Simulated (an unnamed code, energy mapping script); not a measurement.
# Spin model of MnSe from collinear orders

Wanted: the magnetic order of MnSe, its couplings and an estimate of its ordering temperature, by PBE+U (4.8 eV).

Program: the unnamed code. Level of theory: PBE with U = 4.8 eV on Mn d, ortho-atomic projectors, k-point spacing 0.4 1/Å, broyden mixing with step 0.4; plane waves, U on orthogonalised atomic orbitals unless named otherwise, collinear spin, no spin–orbit coupling. Results are calculated unless marked as measured.

The database entry behind the starting cell differs from later determinations by our own check (about 0.4 % short), so it need not match the best structure at ambient conditions.

### 1. Starting point

The structure is cubic, space group Fm-3m (No. 225). Conventional cell: a = 5.440 Å, b = 5.440 Å, c = 5.440 Å, α = 90.00°, β = 90.00°, γ = 90.00°. Nearest to Mn lie 6 Se at 2.72 Å. Nearest to Se lie 6 Mn at 2.72 Å. Farther neighbours and most contacts between anions are not listed.

A Hubbard U penalises fractional filling of the shell. It raises the cost of virtual hops to the neighbours, so couplings that rest on such hops usually weaken. Settings are also changed on purpose: k-point spacing 0.4 1/Å, broyden mixing with step 0.4.

### 2. One set of occupation matrices for all orders

A corrected shell can settle in several orbital fillings. One parallel run, with an occupation width a fifth wider than the orders use, therefore is to supply the occupation matrices. All orders start from them.

The input, input.yaml:

```yaml
crystal:
  lattice:
    - [0.0, 2.72, 2.72]
    - [2.72, 0.0, 2.72]
    - [2.72, 2.72, 0.0]
  atoms:
    - { symbol: Mn, position: [0.0, 0.0, 0.0], spin: 4.5 }
    - { symbol: Se, position: [0.5, 0.5, 0.5] }
magnetization:
  spin_polarized: true
kpoints:
  mp_grid: { grid: [6, 6, 6] }
hamiltonian:
  xc: pbe
  hubbard:
    sites: [{ species: Mn, l: d, u_eff: 4.8 }]
    projectors: ortho-atomic
scf:
  occupations: { method: fermi_dirac, width: 0.06 }
  mixing: { algorithm: broyden, beta: 0.4 }
output:
  eigenvalues: true
```

The run is started by

```
> dft run input.yaml --threads 4 --pin off --max-ram 8192MiB --backend cpu --events-out ev --progress --plain --runs-dir out
```

Numbers of over 12 decimals in the logs are rounded to 6 here.

The program printed:

```text
Engine: dft, aarch64-unknown-linux-gnu
Pseudopotentials: kind: paw
Pseudopotential: Mn, paw, valence charge 15, recommended cutoff 420 eV (normal), Mn.paw
Pseudopotential: Se, paw, valence charge 16, recommended cutoff 420 eV (normal), Se.paw
Functional definition: PBE
  parameter kappa = 0.804
  parameter beta = 0.066725
  exchange = pbe_x(kappa = kappa, mu = beta*pi^2/3)
  correlation = pbe_c(beta = beta)
Crystal: 2 atoms, lattice volume = 40.247 Å³
Basis set: ecut = 420 eV, 749 PW (Γ)
Bands: 22, of which v1, the nominal top of the filled ones, is band 16 counted from 1 (15 counted from 0)
Symmetry: 48 space group operations
Space group: Fm-3m (ITA 225), of the structure as read, at distance tolerance 3.4e-5 Å
Magnetic group: BNS 225.116 (UNI 1618), of the structure as read, at distance tolerance 3.4e-5 Å
k-points: 16 of 216
Non-local potential: Mn, projectors of the file, l = 0: 3, l = 1: 2, l = 2: 3, l = 3: 1
Non-local potential: Se, projectors of the file, l = 0: 2, l = 1: 2, l = 2: 3, l = 3: 1
PAW form: soft (Blöchl's): semilocal exchange-correlation on the pseudo side does not see the compensation charge
PAW one-centre angular grid: Mn, 590 points (default); XC on 64 Gauss nodes
PAW one-centre angular grid: Se, 590 points (default); XC on 64 Gauss nodes
Initial density: superposition of atomic densities (chi_scale 0.1, normalization cell, long waves kept (reshape's long-wave potential 0.00 eV rms))
Starting moments: Σ|m| = 4.5 μB on 1 of 2 sites
Initial wavefunctions: pseudopotential atomic-orbital guess
Functional: x = pbe(κ = 0.804, μ = 0.219515), c = pbe(β = 0.066725)
SCF iter   1: F=—  HF=-9368.918135 eV  |F-HF|=—  |Δ(HF+E_count)|=         —  Δρ=8.55e-2 (↑7.70e-2 ↓8.55e-2)  dr2=1.10e1  dr2_m=3.83e-2  M=4.338 μB ∫|m|=4.341 μB  β_m=1.00  ethr=3.10e-3  ⟨swp⟩=5.1  Hψ=2838  notcnv=0
preconditioner: auto → Kerker (q_TF=auto, 2.612 Å⁻¹)  [metal: Δε(μ)=0.049 eV  Ē_g=10.573 eV  σ=0.060 eV  W_gap=0.20  n_scr=14 (ndim 8)  ℏωp=21.1 eV  f_vac=0.000  D(μ)=2.16/eV (n_scr^D=14)]
spin=Collinear: Kerker preconditioning applied to the charge; magnetization (m = ρ↑ − ρ↓) channel mixes plain (no charge-response kernel on spin).
SCF iter   2: F=—  HF=-9367.665793 eV  |F-HF|=—  |Δ(HF+E_count)|=    1.25e0  Δρ=3.94e-2 (↑3.94e-2 ↓3.63e-2)  dr2=2.10e-1  dr2_m=4.56e-1  M=4.999 μB ∫|m|=5.005 μB  β_m=1.00  ethr=3.10e-3  ⟨swp⟩=3.1  Hψ=1806  notcnv=0  defer=5  κ⁻¹=1.0e0(r=1)
preconditioner: auto → none  [insulator: Δε(μ)=0.269 eV  Ē_g=10.562 eV  σ=0.060 eV  W_gap=0.78  n_scr=14 (ndim 8)  ℏωp=21.1 eV  f_vac=0.000  D(μ)=0.08/eV (n_scr^D=0)  ε∞_Penn≈5.0]
[...]
SCF iter   8: F=—  HF=-9367.688921 eV  |F-HF|=—  |Δ(HF+E_count)|=   8.66e-5  Δρ=1.12e-4 (↑9.67e-5 ↓1.12e-4)  dr2=9.22e-6  dr2_m=1.48e-7  M=5.000 μB ∫|m|=5.002 μB  β_m=1.60  ethr=5.40e-8  ⟨swp⟩=2.0  Hψ=1187  notcnv=0  defer=16  κ⁻¹=3.4e-3(r=4)
SCF iter   9: F=—  HF=-9367.688931 eV  |F-HF|=—  |Δ(HF+E_count)|=   1.08e-5  Δρ=4.69e-5 (↑4.69e-5 ↓3.69e-5)  dr2=1.60e-6  dr2_m=9.79e-8  M=5.000 μB ∫|m|=5.002 μB  β_m=1.60  ethr=2.98e-8  ⟨swp⟩=2.5  Hψ=1111  notcnv=0  defer=16  κ⁻¹=3.8e-4(r=5)
SCF iter  10: F=—  HF=-9367.688932 eV  |F-HF|=—  |Δ(HF+E_count)|=   6.45e-7  Δρ=9.79e-6 (↑9.79e-6 ↓9.26e-6)  dr2=4.05e-8  dr2_m=1.77e-8  M=5.000 μB ∫|m|=5.002 μB  β_m=1.60  ethr=3.23e-10  ⟨swp⟩=3.6  Hψ=2423  notcnv=0  κ⁻¹=3.9e-5(r=6)
SCF iter  11: F=-9367.688932 eV  HF=-9367.688932 eV  |F-HF|=2.03e-8  |Δ(HF+E_count)|=   1.24e-7  Δρ=6.14e-6 (↑5.34e-6 ↓6.14e-6)  dr2=4.50e-9  dr2_m=1.02e-8  M=5.000 μB ∫|m|=5.002 μB  ethr=1.31e-10  ⟨swp⟩=3.8  Hψ=2312  notcnv=0
SCF 1 converged in 11 iterations: F = -9367.688932 eV  dr2 = 4.50e-9
[...]
this state was not tested for a lower state beside it, because the mixer in use, unlike msr1, does not test its closes by its own steps (another_mixer; see scf.mixing.algorithm and scf.lower_state_search)
SCF converged after 11 iterations
Magnetization: 5.0000 μB (18.0000 up, 13.0000 down)
Absolute magnetization: 5.0001 μB (∫|ρ↑−ρ↓|, with the PAW one-centre terms)
Spin contamination: 0.0161 ħ² per cell (⟨S²⟩ above its minimum at these occupations)
Per-site moments (μB) at R_I (Å): [(4.587631, 1.122), (0.066809, 1.122)]
Free energy (F): -9367.688932 eV
Harris-Foulkes:  -9367.688932 eV  (|F-HF|=2.03e-8)
Internal energy: -9367.687423 eV  (E = F + TS)
E sigma→0 (E₀):  -9367.688178 eV
Entropy (-TS):   -0.001509 eV (-0.754 meV/atom)
Fermi energy:    11.206651 eV
--- Per-component energies (eV) ---
  E_band       = -659.710079
  E_kinetic    = 416.913668
  E_local      = -4402.706983  (includes V_loc(G=0)·N_el)
  E_nonlocal   = -343.125947
  E_hartree    = 2004.871140
  E_xc         = -215.483621
  E_vxc        = -240.432430  (∫ρ·V_xc dr)
  E_hubbard    = 0.622931  (on-site DFT+U / exact-exchange correction)
  E_vhub       = -11.349313  (the Hubbard potential's part of the band-sum identity)
  E_paw        = -3217.761918  (= ΣΔE_a)
  E_vpaw       = -88.746149  (= ΣTr[D̂ρ^β])
  E_aug_tail   = -0.000600  (compensation charges beyond the density's cutoff)
  E_ewald      = -3611.016093
  E_smearing   = -0.001509  (= −TS)
  E_closure    = 0.000000  (closes the sum)
  Σ components = -9367.688932   (vs F -9367.688932, Δ=0.00e0)
--- Band table (eV; the first three rows and the last of 32) ---
  k-point 0 ↑: bands = [... 12 lower, 4.7533, 4.8475, 4.8475, 9.9398, 9.9398, 9.9398, 12.2164, 19.4017, ... 2 higher]
  k-point 1 ↑: bands = [... 12 lower, 4.6601, 4.8548, 4.8548, 8.2034, 10.2047, 10.2047, 13.8302, 17.8953, ... 2 higher]
  k-point 2 ↑: bands = [... 12 lower, 4.3630, 5.0240, 5.0240, 6.6330, 10.7515, 10.7515, 14.0948, 16.8477, ... 2 higher]
  k-point 15 ↓: bands = [... 12 lower, 7.6981, 13.2750, 13.3206, 13.9258, 14.2871, 14.4557, 15.4440, 18.2935, ... 2 higher]
Occupation matrices written to <dir>
```

It took 1 s on 4 threads of Arm Neoverse V1, shared host; peak memory 0.32 GiB.

The column dr2 measures how far the density is from self-consistency, as an energy; F and HF (Harris–Foulkes) agree once it is small.

Residual by cycle:

cycle, log10 residual and a bar from the least value:
```
        1        1.0 ##############################
        2       -0.7 #########################
        3       -1.2 #######################
        4       -2.7 ##################
        5       -2.8 ##################
        6       -3.9 ##############
        7       -4.8 ###########
        8       -5.0 ###########
        9       -5.8 ########
       10       -7.4 ###
       11       -8.3
```

The run finished with changed settings (spacing = 0.4 and mix = ["broyden", 0.4]); it serves as a test.

### 3. Order 1: parallel, cell A of 4 atoms

The parallel order is the zero of energy for this cell and mesh.

The input, input.yaml:

```yaml
crystal:
  lattice:
    - [0.0, -2.72, -2.72]
    - [-2.72, 0.0, -2.72]
    - [2.72, 2.72, -5.44]
  atoms:
    - { symbol: Mn, position: [0.5, 0.5, 0.5], spin: 4.5 }
    - { symbol: Mn, position: [0.0, 0.0, 0.0], spin: 4.5 }
    - { symbol: Se, position: [0.75, 0.75, 0.75] }
    - { symbol: Se, position: [0.25, 0.25, 0.25] }
magnetization:
  spin_polarized: true
kpoints:
  mp_grid: { grid: [5, 5, 5] }
hamiltonian:
  xc: pbe
  hubbard:
    sites:
      - { species: Mn, l: d, u_eff: 4.8 }
      - { site: 0, l: d, u_eff: 4.8, starting_ns: [{ spin: up, occupation_matrix: mn1_major }, { spin: down, occupation_matrix: mn1_minor }] }
      - { site: 1, l: d, u_eff: 4.8, starting_ns: [{ spin: up, occupation_matrix: mn1_major }, { spin: down, occupation_matrix: mn1_minor }] }
    projectors: ortho-atomic
    occupation_matrices:
      mn1_major:
        matrix:
          - [0.994, 0.0, 0.0, 0.0, 0.0]
          - [0.0, 0.999, 0.0, 0.0, 0.0]
          - [0.0, 0.0, 0.999, 0.0, 0.0]
          - [0.0, 0.0, 0.0, 0.994, 0.0]
          - [0.0, 0.0, 0.0, 0.0, 0.999]
      mn1_minor:
        matrix:
          - [0.101, 0.0, 0.0, 0.0, 0.0]
          - [0.0, 0.021, 0.0, 0.0, 0.0]
          - [0.0, 0.0, 0.021, 0.0, 0.0]
          - [0.0, 0.0, 0.0, 0.101, 0.0]
          - [0.0, 0.0, 0.0, 0.0, 0.021]
scf:
  occupations: { method: fermi_dirac, width: 0.05 }
  mixing: { algorithm: broyden, beta: 0.4 }
output:
  eigenvalues: true
```

The program printed:

```text
[...]
Crystal: 4 atoms, lattice volume = 80.495 Å³
Basis set: ecut = 420 eV, 1527 PW (Γ)
Bands: 43, of which v1, the nominal top of the filled ones, is band 31 counted from 1 (30 counted from 0)
Symmetry: 24 space group operations
[...]
k-points: 19 of 125
[...]
Starting moments: Σ|m| = 9 μB on 2 of 4 sites
[...]
SCF iter   1: F=—  HF=-18737.976290 eV  |F-HF|=—  |Δ(HF+E_count)|=         —  Δρ=8.71e-2 (↑7.70e-2 ↓8.71e-2)  dr2=2.22e1  dr2_m=1.00e-1  M=8.814 μB ∫|m|=8.825 μB  β_m=1.00  ethr=3.10e-3  ⟨swp⟩=5.7  Hψ=5502  notcnv=0  defer=4
[...]
SCF iter   2: F=—  HF=-18735.393882 eV  |F-HF|=—  |Δ(HF+E_count)|=    2.58e0  Δρ=3.95e-2 (↑3.95e-2 ↓3.79e-2)  dr2=3.85e-1  dr2_m=9.61e-1  M=10.000 μB ∫|m|=10.011 μB  β_m=1.00  ethr=3.10e-3  ⟨swp⟩=3.3  Hψ=3827  notcnv=0  defer=93  κ⁻¹=1.0e0(r=1)
[...]
spin=Collinear: Resta preconditioning applied to the charge; magnetization (m = ρ↑ − ρ↓) channel mixes plain (no charge-response kernel on spin).
SCF iter   3: F=—  HF=-18735.175743 eV  |F-HF|=—  |Δ(HF+E_count)|=   2.18e-1  Δρ=1.04e-2 (↑1.04e-2 ↓8.76e-3)  dr2=1.74e-1  dr2_m=5.67e-3  M=10.000 μB ∫|m|=10.009 μB  β_m=1.00  ethr=6.21e-4  ⟨swp⟩=2.5  Hψ=3143  notcnv=0  defer=106  κ⁻¹=2.1e-3(r=2)
[...]
SCF iter  14: F=-18735.368945 eV  HF=-18735.368945 eV  |F-HF|=8.20e-9  |Δ(HF+E_count)|=   5.22e-8  Δρ=2.10e-6 (↑2.10e-6 ↓1.61e-6)  dr2=5.84e-9  dr2_m=6.82e-10  M=10.000 μB ∫|m|=10.005 μB  ethr=7.61e-11  ⟨swp⟩=3.0  Hψ=3799  notcnv=0
SCF 1 converged in 14 iterations: F = -18735.368945 eV  dr2 = 5.84e-9
[...]
SCF converged after 14 iterations
Magnetization: 10.0000 μB (36.0000 up, 26.0000 down)
Absolute magnetization: 10.0003 μB (∫|ρ↑−ρ↓|, with the PAW one-centre terms)
[...]
Per-site moments (μB) at R_I (Å): [(4.586118, 1.122000), (4.586118, 1.122), (0.069674, 1.122000), (0.069674, 1.122)]
Free energy (F): -18735.368945 eV
[...]
Internal energy: -18735.368859 eV  (E = F + TS)
E sigma→0 (E₀):  -18735.368902 eV
Entropy (-TS):   -0.000085 eV (-0.021 meV/atom)
Fermi energy:    11.402448 eV
[...]
--- Specified on-site occupations, and those of the state reported ---
  electrons in the specified blocks: 10.5000 specified, 10.4978 found
  site 0 (l=d) ↑: largest change of an orbital's occupation 0.0004; electrons 4.9850 specified, 4.9838 found; spectral distance 0.0008
[...]
site 1 (l=d) ↓: largest change of an orbital's occupation 0.0002; electrons 0.2650 specified, 0.2651 found; spectral distance 0.0001
[...]
--- Band table (eV; the first three rows and the last of 38) ---
  k-point 0 ↑: bands = [... 27 lower, 4.8478, 5.1150, 5.1150, 6.2546, 9.9420, 9.9420, 9.9431, 11.0591, ... 8 higher]
  k-point 1 ↑: bands = [... 27 lower, 4.8189, 5.0803, 5.0803, 6.3751, 9.0794, 10.0434, 10.0434, 10.9380, ... 8 higher]
  k-point 2 ↑: bands = [... 27 lower, 4.8863, 4.9914, 4.9914, 6.8407, 7.7961, 10.3082, 10.3082, 10.6446, ... 8 higher]
  k-point 18 ↓: bands = [... 27 lower, 13.6491, 13.8375, 13.8989, 13.9792, 14.2167, 14.3797, 14.4425, 14.5351, ... 8 higher]
Occupation matrices written to <dir>
```

The job ended after 3.5 s (4 threads; peak memory 0.45 GiB; 13 s of CPU time).

The run ends ferromagnetic.

### 4. Order 2: compensated +−, cell A of 4 atoms

This order reverses 6 of the 12 neighbours at 3.85 Å, 6 of the 6 neighbours at 5.44 Å and 12 of the 24 neighbours at 6.66 Å, counted for an average magnetic atom.

input.yaml, as its differences from that of step 3:

```diff
@@ -7,3 +7,3 @@
     - { symbol: Mn, position: [0.5, 0.5, 0.5], spin: 4.5 }
-    - { symbol: Mn, position: [0.0, 0.0, 0.0], spin: 4.5 }
+    - { symbol: Mn, position: [0.0, 0.0, 0.0], spin: -4.5 }
     - { symbol: Se, position: [0.75, 0.75, 0.75] }
@@ -20,3 +20,3 @@
       - { site: 0, l: d, u_eff: 4.8, starting_ns: [{ spin: up, occupation_matrix: mn1_major }, { spin: down, occupation_matrix: mn1_minor }] }
-      - { site: 1, l: d, u_eff: 4.8, starting_ns: [{ spin: up, occupation_matrix: mn1_major }, { spin: down, occupation_matrix: mn1_minor }] }
+      - { site: 1, l: d, u_eff: 4.8, starting_ns: [{ spin: up, occupation_matrix: mn1_minor }, { spin: down, occupation_matrix: mn1_major }] }
     projectors: ortho-atomic
```

The program printed:

```text
[...]
Crystal: 4 atoms, lattice volume = 80.495 Å³
Basis set: ecut = 420 eV, 1527 PW (Γ)
Bands: 43, of which v1, the nominal top of the filled ones, is band 31 counted from 1 (30 counted from 0)
Symmetry: 12 space group operations
[...]
k-points: 19 of 125
[...]
Starting moments: Σ|m| = 9 μB on 2 of 4 sites
Starting magnetic order: antiferromagnet; a translation exchanges its spin sublattices: spin-degenerate at every k-point
[...]
the translation (0.5, 0.5, 0.5) carries every atom to within crystal.symmetry.tolerance of an atom of its element with the starting moment reversed, but both spin channels are solved: the dense FFT box has an odd point count along it
SCF iter   1: F=—  HF=-18738.292389 eV  |F-HF|=—  |Δ(HF+E_count)|=         —  Δρ=8.22e-2 (↑8.22e-2 ↓8.22e-2)  dr2=2.19e1  dr2_m=1.22e-1  M=-0.000 μB ∫|m|=8.272 μB  β_m=1.00  ethr=3.10e-3  ⟨swp⟩=4.8  Hψ=5569  notcnv=0  defer=5
[...]
SCF iter  12: F=-18735.437888 eV  HF=-18735.437888 eV  |F-HF|=2.69e-8  |Δ(HF+E_count)|=   6.42e-8  Δρ=1.29e-6 (↑1.29e-6 ↓1.29e-6)  dr2=1.28e-9  dr2_m=4.80e-10  M=-0.000 μB ∫|m|=9.549 μB  ethr=2.90e-11  ⟨swp⟩=3.4  Hψ=3586  notcnv=0
SCF 1 converged in 12 iterations: F = -18735.437888 eV  dr2 = 1.28e-9
[...]
SCF converged after 12 iterations
Magnetization: -0.0000 μB (31.0000 up, 31.0000 down)
Absolute magnetization: 9.5533 μB (∫|ρ↑−ρ↓|, with the PAW one-centre terms)
[...]
Per-site moments (μB) at R_I (Å): [(4.504605, 1.122000), (-4.504606, 1.122), (2.0342652158726562e-7, 1.122000), (2.0342652216539888e-7, 1.122)]
Free energy (F): -18735.437888 eV
[...]
Internal energy: -18735.437888 eV  (E = F + TS)
E sigma→0 (E₀):  -18735.437888 eV
Fermi energy:    11.449631 eV
[...]
--- Specified on-site occupations, and those of the state reported ---
  electrons in the specified blocks: 10.5000 specified, 10.5667 found
[...]
--- Band table (eV; the first three rows and the last of 38) ---
  k-point 0 ↑: bands = [... 27 lower, 9.6928, 9.9903, 9.9903, 9.9918, 12.7325, 13.7781, 13.7781, 13.8439, ... 8 higher]
  k-point 1 ↑: bands = [... 27 lower, 9.4505, 9.4505, 10.2582, 10.2582, 13.4425, 13.6830, 13.7395, 13.7395, ... 8 higher]
  k-point 2 ↑: bands = [... 27 lower, 9.2456, 9.2456, 10.5073, 10.5073, 13.4103, 13.6557, 13.6557, 14.2566, ... 8 higher]
  k-point 18 ↓: bands = [... 27 lower, 7.2964, 8.1495, 9.1815, 9.5202, 12.7520, 13.8584, 13.8814, 14.2013, ... 8 higher]
Occupation matrices written to <dir>
```

It took 3 s on 4 threads; peak memory 0.46 GiB.

The run ends antiferromagnetic, 34.49 meV a magnetic atom below the parallel order of its cell.

### 5. Order 3: parallel, cell B of 4 atoms

The parallel order again, as the reference for this cell.

This run holds the same structure in another cell (c 6.663 → 5.440 Å, α 73.2 → 90.0°, β 73.2 → 90.0°, γ 60.0 → 90.0°).

The input, input.yaml:

```yaml
crystal:
  lattice:
    - [0.0, -2.72, -2.72]
    - [0.0, 2.72, -2.72]
    - [5.44, 0.0, 0.0]
  atoms:
    - { symbol: Mn, position: [0.5, 0.5, 0.5], spin: 4.5 }
    - { symbol: Mn, position: [0.0, 0.0, 0.0], spin: 4.5 }
    - { symbol: Se, position: [0.5, 0.5, 0.0] }
    - { symbol: Se, position: [0.0, 0.0, 0.5] }
magnetization:
  spin_polarized: true
kpoints:
  mp_grid: { grid: [5, 5, 3] }
hamiltonian:
  xc: pbe
  hubbard:
    sites:
      - { species: Mn, l: d, u_eff: 4.8 }
      - { site: 0, l: d, u_eff: 4.8, starting_ns: [{ spin: up, occupation_matrix: mn1_major }, { spin: down, occupation_matrix: mn1_minor }] }
      - { site: 1, l: d, u_eff: 4.8, starting_ns: [{ spin: up, occupation_matrix: mn1_major }, { spin: down, occupation_matrix: mn1_minor }] }
    projectors: ortho-atomic
    occupation_matrices:
      mn1_major:
        matrix:
          - [0.994, 0.0, 0.0, 0.0, 0.0]
          - [0.0, 0.999, 0.0, 0.0, 0.0]
          - [0.0, 0.0, 0.999, 0.0, 0.0]
          - [0.0, 0.0, 0.0, 0.994, 0.0]
          - [0.0, 0.0, 0.0, 0.0, 0.999]
      mn1_minor:
        matrix:
          - [0.101, 0.0, 0.0, 0.0, 0.0]
          - [0.0, 0.021, 0.0, 0.0, 0.0]
          - [0.0, 0.0, 0.021, 0.0, 0.0]
          - [0.0, 0.0, 0.0, 0.101, 0.0]
          - [0.0, 0.0, 0.0, 0.0, 0.021]
scf:
  occupations: { method: fermi_dirac, width: 0.05 }
  mixing: { algorithm: broyden, beta: 0.4 }
output:
  eigenvalues: true
```

The program printed:

```text
[...]
Crystal: 4 atoms, lattice volume = 80.495 Å³
Basis set: ecut = 420 eV, 1539 PW (Γ)
Bands: 43, of which v1, the nominal top of the filled ones, is band 31 counted from 1 (30 counted from 0)
Symmetry: 32 space group operations
[...]
k-points: 12 of 75
[...]
Starting moments: Σ|m| = 9 μB on 2 of 4 sites
[...]
k-point 0 ↑: bands = [... 27 lower, 5.2091, 5.2091, 5.6216, 5.9210, 8.1303, 8.1303, 9.9404, 9.9404, ... 8 higher]
  k-point 1 ↑: bands = [... 27 lower, 4.9771, 5.0266, 5.0266, 7.6114, 8.6588, 8.6588, 8.7307, 9.5587, ... 8 higher]
  k-point 2 ↑: bands = [... 27 lower, 4.8959, 5.1734, 5.6256, 6.3670, 7.2815, 8.4496, 8.8425, 9.6496, ... 8 higher]
  k-point 11 ↓: bands = [... 27 lower, 13.3728, 13.4340, 13.7343, 14.0298, 14.0706, 14.2797, 14.3810, 14.4363, ... 8 higher]
Occupation matrices written to <dir>
[key lines of the parts left out:]
SCF converged after 14 iterations
Magnetization: 10.0000 μB (36.0000 up, 26.0000 down)
Free energy (F): -18735.376776 eV
Fermi energy:    11.208753 eV
```

Wall time 2.4 s (4 threads); peak memory 0.4 GiB.

The run ends ferromagnetic. For each magnetic atom its energy differs from the parallel run of the first cell by -3.62 meV, an error that one common reference would have brought in.

(Continued in part 2 of 2.)

[Logs and program files are shortened in this print: banners, set-up blocks, solver, clock and traceback lines can be left out without a mark of their own.]

[Logs are printed without paths, hosts, clocks, repeated set-up lines and the standing remarks that a program may print on its own settings, such as how far it seeks lower states.]

[Hosts, paths, dates, database ids (printed as entryN), source tags and the programs' standing remarks are cut or masked in the printed files.]

[Where a cell is said to come from a database of computed structures, the database is the Materials Project.]
